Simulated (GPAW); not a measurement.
Records of electronic-structure calculations.

```cif
data_agcl
_symmetry_space_group_name_H-M 'Fm-3m'
_symmetry_Int_Tables_number 225
_cell_length_a 5.4700
_cell_length_b 5.4700
_cell_length_c 5.4700
_cell_angle_alpha 90.000
_cell_angle_beta 90.000
_cell_angle_gamma 90.000
_cell_volume 163.67
loop_
_atom_site_label
_atom_site_type_symbol
_atom_site_symmetry_multiplicity
_atom_site_Wyckoff_symbol
_atom_site_fract_x
_atom_site_fract_y
_atom_site_fract_z
_atom_site_occupancy
Ag1 Ag 4 a 0.00000 0.00000 0.00000 1
Cl1 Cl 4 b 0.50000 0.00000 0.00000 1
_calc_subject 'AgCl (Chlorargyrite): optical spectrum from first principles'
_calc_method 'DFT, revPBE, plane-wave PAW (GPAW data sets), scalar-relativistic, RPA, optical limit (and 2 further levels or steps)'
_calc_program 'GPAW 26.7.0'
_calc_settings_of_one_run 'response mesh 10×10×10, line width 0.1 eV, local field cutoff 50 eV, cutoff 500 eV, RPA kernel'
_calc_cost '3 runs, 39 s in all on 1 thread of Arm Neoverse V2, shared host (the runs of this entry)'
_calc_notes 'The database entry behind the starting cell differs from later determinations by our own check (an axis about 1.4 % short against later determinations). In this version of GPAW the matrix elements of the optical limit are incomplete, which can lower ε − 1 by up to a tenth where first-row anions or d states rule, and shift it by more in d metals. Excitons and phonon-assisted transitions are missing; revPBE gaps are as a rule too small, which pulls the onset down and ε∞ up. Distinct maxima of Im ε, read by a parabola through the highest points, lie at 4.25 eV (5.4), 4.89 eV (8.2), 5.30 eV (6.4) and 8.40 eV (4.8).'
_calc_electronic_dielectric_constant_eps_infinity_mean_over_x_y_and_z_by_symmetry_where_fewer_were_run_rpa '4.75'
_calc_main_peak_of_im_epsilon_first_axis '4.89 eV'
```

[Machine, clock and banner lines and Python warnings are left out of the logs.]

[Logs are printed without paths, hosts, clocks, repeated set-up lines and the standing remarks that a program may print on its own settings, such as how far it seeks lower states.]

[Hosts, paths, dates, database ids (printed as entryN), source tags and the programs' standing remarks are cut or masked in the printed files.]
